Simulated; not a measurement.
# Charge state +1 of H_O in TiO2 (Pbcn)

Aim: the structure, spin and electronic states of H_O in TiO2 (Pbcn) with charge +1. The model is a cell of 96 host atoms with 1 O taken out and 1 H put in.

Main program and level: unnamed code; plane-wave PAW DFT, r2SCAN and PBEsol; relaxation and single points of a defect supercell at fixed charge in a uniform background.

Most raw output is cut from this account.

**1. Starting point**

The cell holds 96 atoms: 32 Ti, 63 O and 1 H. Its edges and angles: a = 9.092 Å, b = 11.028 Å, c = 9.789 Å, α = 90.0°, β = 90.0°, γ = 90.0°. It derives from TiO2 (space group Pbcn). Nearest the centre at fractional (0.386, 0.559, 0.540): H47 at 0.00 Å, Ti39 at 1.87 Å, Ti76 at 1.95 Å, Ti62 at 2.10 Å, O54 at 2.58 Å, O94 at 2.66 Å, O17 at 2.76 Å, O41 at 2.76 Å. The cell carries charge +1.

The host's dielectric constants go in as inputs: (8.12, 6.56, 7.66) for the electrons alone, (96.87, 32.60, 88.33) with the ions, computed on the host (DFPT, PBEsol, on the r2SCAN cell), and a cell off the functional's own equilibrium shifts the ionic part.

The cell's shortest repeat is 9.1 Å.

**2. Relaxing the atoms, r2SCAN**

Each atom starts 0.05 Å or so off its site in a random direction. Forces are taken at one point at (¼, ¼, ¼). The cell holds 1 electron fewer than the neutral one, with a uniform background that keeps it neutral on the whole.

The input, qp1.relax/input.yaml:

```yaml
crystal:
  lattice:
    - [9.09219236, 0.0, 0.0]
    - [0.0, 11.02767219, 0.0]
    - [0.0, 0.0, 9.78926936]
  atoms:
    - { symbol: Ti, position: [0.25, 0.33790918, 0.375] }
    - { symbol: Ti, position: [0.0, 0.41209082, 0.125] }
[... 3 atom lines left out ...]
    - { symbol: O, position: [0.11443544, 0.44091944, 0.45958336] }
    - { symbol: O, position: [0.38556456, 0.44091944, 0.29041664] }
[... 1 atom line left out ...]
    - { symbol: O, position: [0.36443544, 0.19091944, 0.29041664] }
[... 2 atom lines left out ...]
    - { symbol: O, position: [0.13556456, 0.19091944, 0.45958336] }
    - { symbol: Ti, position: [0.25, 0.33790918, 0.875] }
    - { symbol: Ti, position: [0.0, 0.41209082, 0.625] }
    - { symbol: Ti, position: [0.25, 0.16209082, 0.625] }
[... 1 atom line left out ...]
    - { symbol: O, position: [0.36443544, 0.30908056, 0.54041664] }
[... 1 atom line left out ...]
    - { symbol: O, position: [0.38556456, 0.44091944, 0.79041664] }
    - { symbol: O, position: [0.13556456, 0.30908056, 0.70958336] }
    - { symbol: O, position: [0.36443544, 0.19091944, 0.79041664] }
[... 3 atom lines left out ...]
    - { symbol: Ti, position: [0.25, 0.83790918, 0.375] }
[... 1 atom line left out ...]
    - { symbol: Ti, position: [0.25, 0.66209082, 0.125] }
    - { symbol: Ti, position: [0.0, 0.58790918, 0.375] }
[... 4 atom lines left out ...]
    - { symbol: O, position: [0.36443544, 0.69091944, 0.29041664] }
    - { symbol: O, position: [0.11443544, 0.55908056, 0.20958336] }
[... 1 atom line left out ...]
    - { symbol: O, position: [0.13556456, 0.69091944, 0.45958336] }
    - { symbol: Ti, position: [0.25, 0.83790918, 0.875] }
[... 1 atom line left out ...]
    - { symbol: Ti, position: [0.25, 0.66209082, 0.625] }
    - { symbol: Ti, position: [0.0, 0.58790918, 0.875] }
    - { symbol: O, position: [0.36443544, 0.80908056, 0.54041664] }
[... 2 atom lines left out ...]
    - { symbol: O, position: [0.13556456, 0.80908056, 0.70958336] }
    - { symbol: O, position: [0.36443544, 0.69091944, 0.79041664] }
    - { symbol: O, position: [0.11443544, 0.55908056, 0.70958336] }
    - { symbol: H, position: [0.38556456, 0.55908056, 0.54041664] }
[... 1 atom line left out ...]
    - { symbol: Ti, position: [0.75, 0.33790918, 0.375] }
    - { symbol: Ti, position: [0.5, 0.41209082, 0.125] }
[... 3 atom lines left out ...]
    - { symbol: O, position: [0.61443544, 0.44091944, 0.45958336] }
[... 1 atom line left out ...]
    - { symbol: O, position: [0.63556456, 0.30908056, 0.20958336] }
[... 3 atom lines left out ...]
    - { symbol: O, position: [0.63556456, 0.19091944, 0.45958336] }
[... 1 atom line left out ...]
    - { symbol: Ti, position: [0.5, 0.41209082, 0.625] }
[... 3 atom lines left out ...]
    - { symbol: O, position: [0.61443544, 0.44091944, 0.95958336] }
[... 1 atom line left out ...]
    - { symbol: O, position: [0.63556456, 0.30908056, 0.70958336] }
[... 4 atom lines left out ...]
    - { symbol: Ti, position: [0.75, 0.83790918, 0.375] }
[... 2 atom lines left out ...]
    - { symbol: Ti, position: [0.5, 0.58790918, 0.375] }
[... 1 atom line left out ...]
    - { symbol: O, position: [0.61443544, 0.94091944, 0.45958336] }
[... 3 atom lines left out ...]
    - { symbol: O, position: [0.61443544, 0.55908056, 0.20958336] }
[... 1 atom line left out ...]
    - { symbol: O, position: [0.63556456, 0.69091944, 0.45958336] }
[... 1 atom line left out ...]
    - { symbol: Ti, position: [0.5, 0.91209082, 0.625] }
    - { symbol: Ti, position: [0.75, 0.66209082, 0.625] }
    - { symbol: Ti, position: [0.5, 0.58790918, 0.875] }
[... 3 atom lines left out ...]
    - { symbol: O, position: [0.63556456, 0.80908056, 0.70958336] }
[... 1 atom line left out ...]
    - { symbol: O, position: [0.61443544, 0.55908056, 0.70958336] }
    - { symbol: O, position: [0.88556456, 0.55908056, 0.54041664] }
    - { symbol: O, position: [0.63556456, 0.69091944, 0.95958336] }
  host:
    repeats: [2, 2, 2]
    atoms:
      - { symbol: Ti, position: [0.5, 0.67581836, 0.75] }
      - { symbol: Ti, position: [0.0, 0.82418164, 0.25] }
      # ... 10 more atoms of the perfect host
total_charge: 1
basis:
  ecutwfc: 500
  xc_grid: 2
hamiltonian:
  xc: r2scan
  pseudopotentials: { kind: paw, paw: { folder: soft_1 } }
kpoints:
  mp_grid: { grid: [1, 1, 1], shift: [0.25, 0.25, 0.25] }
scf:
  occupations: { method: fixed }
  max_iter: 80
output:
  forces: true
  charged_corrections:
    epsilon: [8.12, 6.56, 7.66]
    static_epsilon: [96.87, 32.6, 88.33]
    defect_position: [0.385565, 0.559081, 0.540417]
relax:
  f_tol: 0.02
  max_steps: 80
  random_displacement: { amplitude: 0.05, seed: 6199 }
checkpoint:
  write: "../qp1.relax.run"
  compress: false
  write_wavefunctions: true
  write_every: 100000
```

Launch:

```bash
dft run input.yaml --threads 4 --pin off --max-ram 15073MiB --backend cpu --events-out ev --progress --plain --runs-dir out
```

The job ended after 6.6 min (4 threads of Arm Neoverse V2, shared host; peak memory 3.7 GiB).

The steps of the relaxation:

```csv
step,energy less that of the first step (eV),largest force component (eV/Å)
1,0.0000,2.4834
2,-2.0239,0.7796
3,-2.3944,0.3514
4,-2.5565,0.2469
5,-2.5672,0.1570
6,-2.5861,0.0662
7,-2.5887,0.0370
8,-2.5892,0.0288
9,-2.5896,0.0084
```

The atoms that moved most (Å, from the sites as typed, ahead of the random displacement, the mean shift of all atoms taken out):

```csv
atom,dx,dy,dz,length
Ti39,-0.135,0.154,0.066,0.215
Ti76,0.071,-0.008,-0.092,0.116
Ti38,-0.046,0.047,-0.029,0.072
Ti62,0.046,-0.035,0.037,0.069
Ti37,0.031,0.014,0.054,0.064
Ti75,0.039,0.034,-0.037,0.063
O94,-0.036,-0.009,-0.030,0.048
Ti61,0.028,-0.005,0.031,0.042
```

The largest force component ends at 0.0084 eV/Å, within the tolerance of 0.02 eV/Å. The energy fell by 2.59 eV, counted from the randomly displaced start.

Neighbours of H47 at the end:

```csv
atom,distance (Å)
Ti76,2.043
Ti39,2.087
Ti62,2.171
O54,2.531
O94,2.608
O41,2.725
O17,2.751
O7,2.755
O19,2.759
O84,2.768
O36,2.784
```

**3. Single point**

Defect states can disperse in a cell of this size, so the energy is taken again at a 2×2×2 shifted mesh, on the relaxed structure. This run also reports how far each state near the gap is spread.

The sampling is now a 2×2×2 shifted mesh.

The input, qp1.point/input.yaml:

```yaml
crystal:
  checkpoint: "../qp1.relax.run"
  host: checkpoint
total_charge: 1
basis:
  ecutwfc: 500
  xc_grid: 2
hamiltonian:
  xc: r2scan
  pseudopotentials: { kind: paw, paw: { folder: soft_1 } }
kpoints:
  mp_grid: { grid: [2, 2, 2], shift: [0.5, 0.5, 0.5] }
scf:
  occupations: { method: fermi_dirac, width: 0.01 }
  max_iter: 80
output:
  forces: true
  eigenvalues: true
  charged_corrections:
    epsilon: [8.12, 6.56, 7.66]
    static_epsilon: [96.87, 32.6, 88.33]
    defect_position: [0.385565, 0.559081, 0.540417]
  eigenstates: { localisation: true }
  populations: true
  band_densities: [{ bands: [v1, v1] }, { bands: [c1, c1] }]
  write_density: true
  write_potential: true
  volumetric_format: npy
checkpoint:
  read: "../qp1.relax.run"
  write: "../qp1.point.run"
  compress: false
  write_wavefunctions: false
  write_every: 100000
```

Run time: 4.3 min. Hardware: 4 threads; peak memory 9.3 GiB.

Under r2SCAN at a 2×2×2 shifted mesh the largest force component on this structure is 0.03 eV/Å.

States next to the filling edge at the first k-point, on the run's own zero (eigenstates.tsv). The participation number counts the atoms that a state is spread over, of 96; bands count from 0.

```csv
spin,band,energy (eV),occupation,participation,largest share on,share
both,375,8.249,2.00,41.6,O42,0.05
both,376,8.272,2.00,48.9,O12,0.05
both,377,8.284,2.00,45.7,O30,0.06
both,378,8.299,2.00,48.0,O59,0.05
both,379,8.374,2.00,60.4,O55,0.03
both,380,8.415,2.00,16.0,H47,0.21
both,381,11.602,0.00,30.3,Ti39,0.11
both,382,11.635,0.00,26.2,Ti39,0.09
both,383,11.654,0.00,35.6,Ti75,0.06
both,384,11.667,0.00,36.9,Ti52,0.05
both,385,11.688,0.00,41.3,Ti13,0.05
```

Under r2SCAN at the first k-point of a 2×2×2 shifted mesh, the highest filled state is spread over 16 of 96 atoms, and the lowest empty one, 3.19 eV above it, is spread over 30 of 96 atoms.

Löwdin populations of the atoms near the centre, and their excess over far atoms of the same element, which can also hold differences between inequivalent host sites (the log counts sites from 0):

```csv
atom,distance from the centre (Å),electrons,excess
H47,0.02,1.389,-
Ti76,2.06,10.543,0.048
Ti39,2.08,10.532,0.037
Ti62,2.16,10.537,0.042
O54,2.54,6.713,0.012
O94,2.61,6.709,0.008
O17,2.74,6.708,0.006
O41,2.74,6.708,0.007
```

Smooth density of the highest filled band in the ac plane at fractional y = 0.559, through the centre, with atoms of Ti and O and H within 0.45 Å of it.

Ten steps, logarithmic in the rise over the least value, from '_' (0.00 Å⁻³) to '@' (0.31 Å⁻³), each cell a mean:
```
________________....____________________....______
________________________....______________________
________________________....______________________
________________________..........________________
____________________________..::--::______________
______::::______________......++**==::____________
__::--==--..____________..==######++::____________
__::==::..____........__..==####==--..____________
____..______..--======--..::====..________________
____________::==**####**--____..____________::--..
____________--++##@@@@##==::____________::==++++::
____________::++##@@@@##++::____________--++==--..
____________..--++**##**==..____________..::..____
______________..--======::________________________
__________________......::::..____________________
________________________..::..____________________
______..__________________......__________________
____..--::..______________::====::________________
..::==++==..______________--**##++--..____________
..--==--..________________..--++**==..____________
__..::..______________________::--::..____________
____________________::..____________________::::..
______________..::--==--________________::======::
______________..----::..________________::==--::..
```
Columns run along a (9.1 Å), rows up along c (9.8 Å). Atoms in or near the plane, at fractional coordinates: Ti at (0.00, 0.37), O at (0.11, 0.21), O at (0.39, 0.04), Ti at (0.00, 0.88), O at (0.11, 0.71), H at (0.39, 0.54), Ti at (0.51, 0.37), O at (0.62, 0.21), O at (0.89, 0.04), Ti at (0.50, 0.87), O at (0.61, 0.71), O at (0.88, 0.54).

Smooth density of the lowest empty band in the ac plane at fractional y = 0.559, through the centre, with atoms of Ti and O and H within 0.45 Å of it.

Values in units of 1e-2 Å⁻³, 13 rows by 16 columns, each cell a mean:
```
0.6 0.1 0.0 0.0 0.0 0.0 0.1 1.1 1.0 0.1 0.0 0.0 0.0 0.0 0.1 0.5
1.9 0.2 0.0 0.0 0.0 0.0 0.3 2.5 4.4 0.5 0.0 0.0 0.0 0.0 0.3 1.7
1.1 0.1 0.0 0.0 0.0 0.0 0.1 0.4 1.3 0.3 0.0 0.0 0.0 0.0 0.1 0.5
0.1 0.2 0.2 0.1 0.1 0.1 0.0 0.0 0.1 0.2 0.2 0.0 0.0 0.0 0.0 0.1
0.0 0.1 0.1 0.2 0.3 0.1 0.1 0.0 0.0 0.0 0.1 0.0 0.0 0.0 0.0 0.0
0.0 0.0 0.0 0.0 0.1 0.1 0.1 0.0 0.0 0.0 0.0 0.0 0.1 0.1 0.2 0.1
0.3 0.1 0.0 0.0 0.0 0.1 0.1 0.4 0.4 0.1 0.0 0.0 0.0 0.0 0.1 0.1
2.4 0.6 0.1 0.0 0.0 0.1 0.6 5.0 4.4 0.4 0.0 0.0 0.0 0.1 0.6 2.7
4.0 1.0 0.1 0.0 0.0 0.0 0.2 1.5 6.7 1.9 0.1 0.0 0.0 0.0 0.3 1.8
0.2 0.1 0.1 0.0 0.0 0.0 0.0 0.1 0.2 0.1 0.1 0.0 0.0 0.0 0.0 0.2
0.1 0.3 0.2 0.1 0.2 0.1 0.0 0.0 0.0 0.1 0.2 0.0 0.1 0.1 0.0 0.0
0.0 0.0 0.1 0.1 0.1 0.1 0.1 0.0 0.0 0.0 0.1 0.1 0.2 0.1 0.1 0.0
0.0 0.0 0.0 0.1 0.0 0.1 0.3 0.1 0.0 0.0 0.0 0.1 0.1 0.1 0.2 0.1
```
Columns run along a (9.1 Å), rows up along c (9.8 Å). Atoms in or near the plane, at fractional coordinates: Ti at (0.00, 0.37), O at (0.11, 0.21), O at (0.39, 0.04), Ti at (0.00, 0.88), O at (0.11, 0.71), H at (0.39, 0.54), Ti at (0.51, 0.37), O at (0.62, 0.21), O at (0.89, 0.04), Ti at (0.50, 0.87), O at (0.61, 0.71), O at (0.88, 0.54).

[end of part 1 of 2]

[Logs are printed without paths, hosts, clocks, repeated set-up lines and the standing remarks that a program may print on its own settings, such as how far it seeks lower states.]

[Hosts, paths, dates, database ids (printed as entryN), source tags and the programs' standing remarks are cut or masked in the printed files.]

[A defect's name tells the site on which it was built; relaxed atoms can leave that site.]

[For some hosts the program warned that the k-mesh of the response run may be too coarse for force constants and the static dielectric constant; such warnings are not shown here.]
